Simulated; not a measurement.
# CoSi2 (Fm-3m): phonon-mediated transition temperature, part 2 of 2

Each step names its level of theory.

So far, coupling constant λ: step 2 (coupling and resistivity: PseudoDojo files, PBE PseudoDojo norm-conserving) 0.395; step 3 (electron–phonon run: finite displacements, PBE) 0.398. Also log mean phonon energy ħω_log (meV): step 2 25.3; step 3 25.3.

### Step 4. Resistivity: r2SCAN at its own relaxed cell

The functional sets the lattice constant, the bands and the force constants.

This step: DFT r2SCAN, scalar-relativistic, plane waves, PAW; PAW set soft_1.

File input.yaml:

```yaml
crystal:
  lattice:
    - [0.0, 2.6573068899, 2.6573068899]
    - [2.6573068899, 0.0, 2.6573068899]
    - [2.6573068899, 2.6573068899, 0.0]
  atoms:
    - { symbol: Co, position: [0.0, 0.0, 0.0] }
    - { symbol: Si, position: [0.25, 0.25, 0.25] }
    - { symbol: Si, position: [0.75, 0.75, 0.75] }
kpoints:
  mp_grid: { grid: [9, 9, 9] }
hamiltonian:
  xc: r2scan
  pseudopotentials: { kind: paw, paw: { folder: soft_1 } }
scf:
  occupations: { method: methfessel_paxton, width: 0.2 }
output:
  eigenvalues: true
phonons:
  method: dfpt
  qmesh: [3, 3, 3]
  temperatures: { t_max: 1000, t_step: 50 }
  qpath:
    path:
      - [[0.0, 0.0, 0.0], [0.5, 0.0, 0.5], [0.625, 0.25, 0.625]]
      - [[0.375, 0.375, 0.75], [0.0, 0.0, 0.0], [0.5, 0.5, 0.5], [0.5, 0.25, 0.75], [0.5, 0.0, 0.5]]
    npoints: 6
  electrical_resistivity:
    mesh: [16, 16, 16]
    temperatures: [20.0, 50.0, 80.0, 100.0, 150.0, 200.0, 273.0, 300.0, 400.0, 500.0, 600.0, 800.0]
  superconductivity: { mesh: [16, 16, 16], eliashberg_equations: false }
```

Run with:

```sh
$ dft run input.yaml --threads 16 --pin off --max-ram 92160MiB --backend cuda --events-out ev --progress --plain --runs-dir out --max-vram 78GiB
```

Numbers of over 12 decimals in the logs are rounded to 6 here.

Log:

```text
[...]
Crystal: 3 atoms, lattice volume = 37.528 Å³
Basis set: ecut = 500 eV, 941 PW (Γ), exchange–correlation on 150×150×150 points (125 copies of the dense FFT grid, shifted against one another)
Bands: 17, of which v1, the nominal top of the filled ones, is band 13 counted from 1 (12 counted from 0)
Symmetry: 48 space group operations
k-points: 125 of 729 (irreducible under 4 space group operations, time reversal used)
[...]
SCF iter   1: F=—  HF=-6411.930139 eV  |F-HF|=—  |Δ(HF+E_count)|=         —  Δρ=1.61e-1  dr2=1.02e1  dr2_τ=1.77e-1  ethr=3.10e-3  ⟨swp⟩=5.1  Hψ=11114  notcnv=0
[...]
SCF iter   2: F=—  HF=-6420.226858 eV  |F-HF|=—  |Δ(HF+E_count)|=    8.30e0  S|Δr|=    0.00e0  Δρ=5.56e-1  dr2=9.07e1  dr2_τ=7.57e-1  ethr=3.10e-3  ⟨swp⟩=4.0  Hψ=6544  notcnv=0  recentre
[...]
SCF iter  12: F=-6410.883094 eV  HF=-6410.883094 eV  |F-HF|=4.55e-12  |Δ(HF+E_count)|=  1.00e-11  S|Δr|=    0.00e0  Δρ=9.90e-8  dr2=2.59e-12  dr2_τ=2.27e-14  ethr=1.00e-12  ⟨swp⟩=5.1  Hψ=11293  notcnv=0
SCF 1 converged in 12 iterations: F = -6410.883094 eV  dr2 = 2.59e-12
[...]
DFPT response loops at Γ: preconditioner auto → Kerker (q_TF=auto, 2.550 Å⁻¹) (partly filled bands, converged f_vac=0.000); β = 1.00, the filter's whole step (`scf.mixing.beta` (0.50) is not read by the response loops under this deck's `scf.mixing.preconditioner`; to damp them name `kerker` or `kerker_dos`, under which they read `scf.mixing.beta`, and type it under 1.00, their step now; both keys bind the ground state too); Broyden in place of MSR1
[...]
NSCF: frozen V_eff on 35 k-points, pencils in batches of 32, up to order 68
[...]
NSCF: frozen V_eff on 810 k-points
[...]
k-points: 35 of 729
[...]
SCF 2 converged in 12 iterations: F = -6410.883094 eV  dr2 = 2.26e-12
[...]
SCF converged after 12 iterations
[...]
vibrations of 27 cells: unjudged by the run; compare a larger repeat
[...]
--- Superconductivity: potentials and phonons of a 3×3×3 supercell ---
[...]
mesh         λ    ħω_log (meV)  μ* declared at (meV)
       16×16×16    0.3828          27.624               33.639
          8×8×8    0.4016          27.790               33.665
          4×4×4    0.3346          29.232               34.580
  λ by the species' shares of the modes' patterns: Co 0.1556, Si 0.2272
[...]
0.08      1.682         1.710             -             -             -             -              -
      0.10      1.037         1.052             -             -             -             -              -
      0.12      0.577         0.585             -             -             -             -              -
      0.13      0.410         0.415             -             -             -             -              -
      0.14      0.279         0.283             -             -             -             -              -
      0.16      0.111         0.113             -             -             -             -              -
      0.20      0.006         0.007             -             -             -             -              -
[...]
vibrations of 27 cells: unjudged by the run; compare a larger repeat
[...]
```

Run time: 70 s. Hardware: 1 × NVIDIA GB200 with 16 threads of Arm Neoverse V2, shared host; peak memory 3.2 GiB.

This step gave:

| Item | Value |
| --- | --- |
| volume per atom | 12.51 Å³/atom |
| zero-point energy | 0.1630 eV/cell |
| highest frequency, solved or plainly interpolated | 396.9 cm⁻¹ |
| Debye temperature (second moment) | 566 K |
| resistivity at 300 K | 8.972 μΩ cm |
| coupling constant λ | 0.3828 |
| density of states at the Fermi level | 0.4791 states/eV a spin and cell |
| log mean phonon energy ħω_log | 27.62 meV |
| transport coupling constant λ_tr | 0.3702, 0.3702, 0.3702 (xx, yy, zz) |
| Drude plasma energy | 6.518, 6.518, 6.518 eV (xx, yy, zz) |
| resistivity times mean free path | 9.413, 9.413, 9.413 × 10⁻¹⁶ Ω m² (xx, yy, zz) |
| second-moment phonon energy ħω₂ | 33.64 meV |

Transition temperatures:

| μ* | McMillan Tc (K) | Allen–Dynes Tc (K) |
| --- | --- | --- |
| 0.08 | 1.68 | 1.71 |
| 0.1 | 1.04 | 1.05 |
| 0.12 | 0.577 | 0.585 |
| 0.13 | 0.41 | 0.415 |
| 0.14 | 0.279 | 0.283 |
| 0.16 | 0.111 | 0.113 |
| 0.2 | 0.00647 | 0.00653 |

The Eliashberg function α²F has structure finer than the step of the table below, so its rows give means over 2 meV, whole bins alone (the curve runs from 0.192 to 49.1 meV). Peaks (meV: height): α²F 41.4: 0.327, 47.5: 0.894, 48.7: 0.940; α²F tr 21.7: 0.162, 34.8: 0.247, 47.5: 0.938, 48.7: 0.859.

Table of Eliashberg function α²F by phonon energy; means over each step:

| phonon energy (meV) | α²F | α²F tr |
| --- | --- | --- |
| 2 | 1.5e-4 | 1.5e-5 |
| 4 | 0.00180 | 3.8e-4 |
| 6 | 0.00531 | 0.00139 |
| 8 | 0.0121 | 0.00389 |
| 10 | 0.0235 | 0.00912 |
| 12 | 0.0367 | 0.0186 |
| 14 | 0.0524 | 0.0359 |
| 16 | 0.0789 | 0.0703 |
| 18 | 0.105 | 0.111 |
| 20 | 0.121 | 0.145 |
| 22 | 0.127 | 0.161 |
| 24 | 0.106 | 0.131 |
| 26 | 0.0708 | 0.0840 |
| 28 | 0.0607 | 0.0731 |
| 30 | 0.0280 | 0.0335 |
| 32 | 0.0605 | 0.0855 |
| 34 | 0.139 | 0.190 |
| 36 | 0.171 | 0.203 |
| 38 | 0.215 | 0.195 |
| 40 | 0.266 | 0.197 |
| 42 | 0.196 | 0.132 |
| 44 | 0.0970 | 0.0906 |
| 46 | 0.252 | 0.233 |
| 48 | 0.707 | 0.685 |

The Eliashberg function α²F has structure finer than the step of the table below, so its rows give means over 2 meV, whole bins alone (the curve runs from 0.192 to 49.1 meV). Peaks (meV: height): α²F 41.4: 0.327, 47.5: 0.894, 48.7: 0.940; Co 23.7: 0.0889, 33.7: 0.0706, 48.7: 0.199; Si 41.4: 0.311, 47.5: 0.744, 48.7: 0.741.

Eliashberg function α²F against phonon energy; means over each step:

| phonon energy (meV) | α²F | Co | Si |
| --- | --- | --- | --- |
| 2 | 1.5e-4 | 7.5e-5 | 7.5e-5 |
| 4 | 0.00180 | 9.4e-4 | 8.8e-4 |
| 6 | 0.00531 | 0.00280 | 0.00252 |
| 8 | 0.0121 | 0.00661 | 0.00556 |
| 10 | 0.0235 | 0.0131 | 0.0104 |
| 12 | 0.0367 | 0.0212 | 0.0156 |
| 14 | 0.0524 | 0.0313 | 0.0211 |
| 16 | 0.0789 | 0.0492 | 0.0296 |
| 18 | 0.105 | 0.0678 | 0.0371 |
| 20 | 0.121 | 0.0808 | 0.0406 |
| 22 | 0.127 | 0.0873 | 0.0400 |
| 24 | 0.106 | 0.0745 | 0.0317 |
| 26 | 0.0708 | 0.0499 | 0.0208 |
| 28 | 0.0607 | 0.0440 | 0.0166 |
| 30 | 0.0280 | 0.0203 | 0.00771 |
| 32 | 0.0605 | 0.0453 | 0.0152 |
| 34 | 0.139 | 0.0522 | 0.0872 |
| 36 | 0.171 | 0.0214 | 0.150 |
| 38 | 0.215 | 0.0216 | 0.194 |
| 40 | 0.266 | 0.0204 | 0.245 |
| 42 | 0.196 | 0.0113 | 0.185 |
| 44 | 0.0970 | 0.0218 | 0.0752 |
| 46 | 0.252 | 0.0672 | 0.184 |
| 48 | 0.707 | 0.141 | 0.565 |

### Step 5. What came out

| Quantity | Value |
| --- | --- |
| meshes | q 3×3×3, k 9×9×9, scattering 16×16×16 |
| coupling constant λ | 0.383 |
| log mean phonon energy ħω_log | 27.6 meV |
| Allen–Dynes Tc at μ* = 0.1 | 1.05 K |
| Allen–Dynes Tc at μ* = 0.13 | 0.415 K |

**Reading.** In the last run (r2SCAN, q 3×3×3, k 9×9×9, scattering 16×16×16), with λ = 0.38 and ħω_log = 27.6 meV, Tc at μ* = 0.13 is 0.41 K by McMillan's formula and 0.41 K by Allen and Dynes's. Raising μ* from 0.10 to 0.16 lowers the Allen–Dynes value from 1.1 to 0.11 K. By the run's own test λ is not converged in the fine mesh: it moves by 5 % between the two finest. The run's transport test calls it not converged in the mesh; ρ(300 K) moves by 9 % in the component that moves most. The runs are not spin-polarised; where the real material orders magnetically, these values do not describe it. Over the runs, λ takes the values 0.395, 0.398 and 0.383, in the order shown. μ* is a typed number, phonons are harmonic, and spin fluctuations are left out; at μ* = 0.13 McMillan's formula turns 1 % in λ into about 8.5 % in Tc.

[Logs are printed without paths, hosts, clocks, repeated set-up lines and the standing remarks that a program may print on its own settings, such as how far it seeks lower states.]

[Hosts, paths, dates, database ids (printed as entryN), source tags and the programs' standing remarks are cut or masked in the printed files.]
